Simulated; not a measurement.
## Ge (P6_3/mmc, 4 atoms in the cell): vibrational entropy S against temperature, fitted and tested on a withheld row

This is not the structure that Ge takes at ambient pressure and room temperature (diamond type); it is a model or a phase of other conditions.

System: Ge (P6_3/mmc, 4 atoms in the cell), 4 Ge in the cell. Cell as run: a = 3.791, b = 3.791, c = 6.263 Å, angles 90.0, 90.0, 120.0°, 4 atoms. From the study “Ge (P6_3mc, 4 atoms in the cell): from the cell to its phonons”.

Method: DFT PBEsol, scalar-relativistic, plane waves, PAW; PAW set soft_1. Settings shared by all rows: cutoff 420 eV, 12×12×8 k-mesh, 3×3×2 q-mesh, Methfessel-Paxton occupations, smearing width 0.2 eV, PAW set soft 1. The program's warnings: phonon interpolation lacks quadrupole term and symmetry narrowed by fft grid. These are harmonic frequencies at zero temperature: anharmonic shifts, linewidths and thermal expansion are left out.

Harmonic thermodynamic functions per atom, from the density of states. Interpolated from a 3×3×2 q mesh.

The table, with one value held back:

| temperature (K) | vibrational entropy S (J/mol-atom/K) |
| --- | --- |
| 0 | 0.00 |
| 50 | 7.09 |
| 100 | 18.20 |
| 200 | 33.37 |
| 300 | 43.06 |
| 400 | ? |
| 500 | 55.57 |
| 600 | 60.08 |
| 700 | 63.90 |
| 800 | 67.22 |
| 900 | 70.14 |
| 1000 | 72.76 |

Q: What vibrational entropy S should the row at temperature = 400 K hold? Fit a suitable law to the other rows.

**Law.** At high temperature the harmonic entropy is S = 3R [ln(T/θ₀) + 1] + b/T², with kθ₀ the geometric mean of ħω, so S − 3R ln T is a straight line in 1/T² (3R = 24.943 J/(mol K), T in K). Only rows from 300 K up are used. In symbols, S − 3R ln T = c0 + c1 (10⁴/T²), with vibrational entropy S in J/mol-atom/K.

**Fit.** Least squares on 7 rows: the means are 0.0338953 for 10⁴/T² and -99.4625 for S − 3R ln T; the sums about the means are Sxx = 0.00758787 and Sxy = 0.0246605. So c1 = Sxy/Sxx = 3.25 and c0 = -99.4625 − c1 × 0.0338953 = -99.5726.

| temperature (K) | 10⁴/T² | S − 3R ln T | computed | fit | computed − fit |
| --- | --- | --- | --- | --- | --- |
| 300 | 0.11111 | -99.2117 | 43.06 | 43.060 | 0.000 |
| 500 | 0.04 | -99.4435 | 55.57 | 55.571 | -0.001 |
| 600 | 0.027778 | -99.4812 | 60.08 | 60.079 | 0.001 |
| 700 | 0.020408 | -99.5062 | 63.90 | 63.900 | 0.000 |
| 800 | 0.015625 | -99.5169 | 67.22 | 67.215 | 0.005 |
| 900 | 0.012346 | -99.5349 | 70.14 | 70.142 | -0.002 |
| 1000 | 0.01 | -99.5429 | 72.76 | 72.763 | -0.003 |

The intercept is 3R (1 − ln θ₀), so θ₀ = exp(1 − c0/3R) = 147 K, or 102 cm⁻¹.

**Prediction.** At temperature = 400 K, 10⁴/T² = 0.0625, the fit gives S − 3R ln T = -99.3695, so the law predicts 50.078 J/mol-atom/K. The computed value is 50.08 J/mol-atom/K, within one unit of its last digit of the prediction. The row lies between fitted rows, so this is an interpolation.

Measured cost: 14 min on 8 threads of Intel Xeon at 2.70GHz, shared host (DFPT phonons, PBEsol, Ge, 4 atoms, k-mesh 12×12×8, cutoff 420 eV, q-mesh 3×3×2).

[Hosts, paths, dates, database ids (printed as entryN), source tags and the programs' standing remarks are cut or masked in the printed files.]
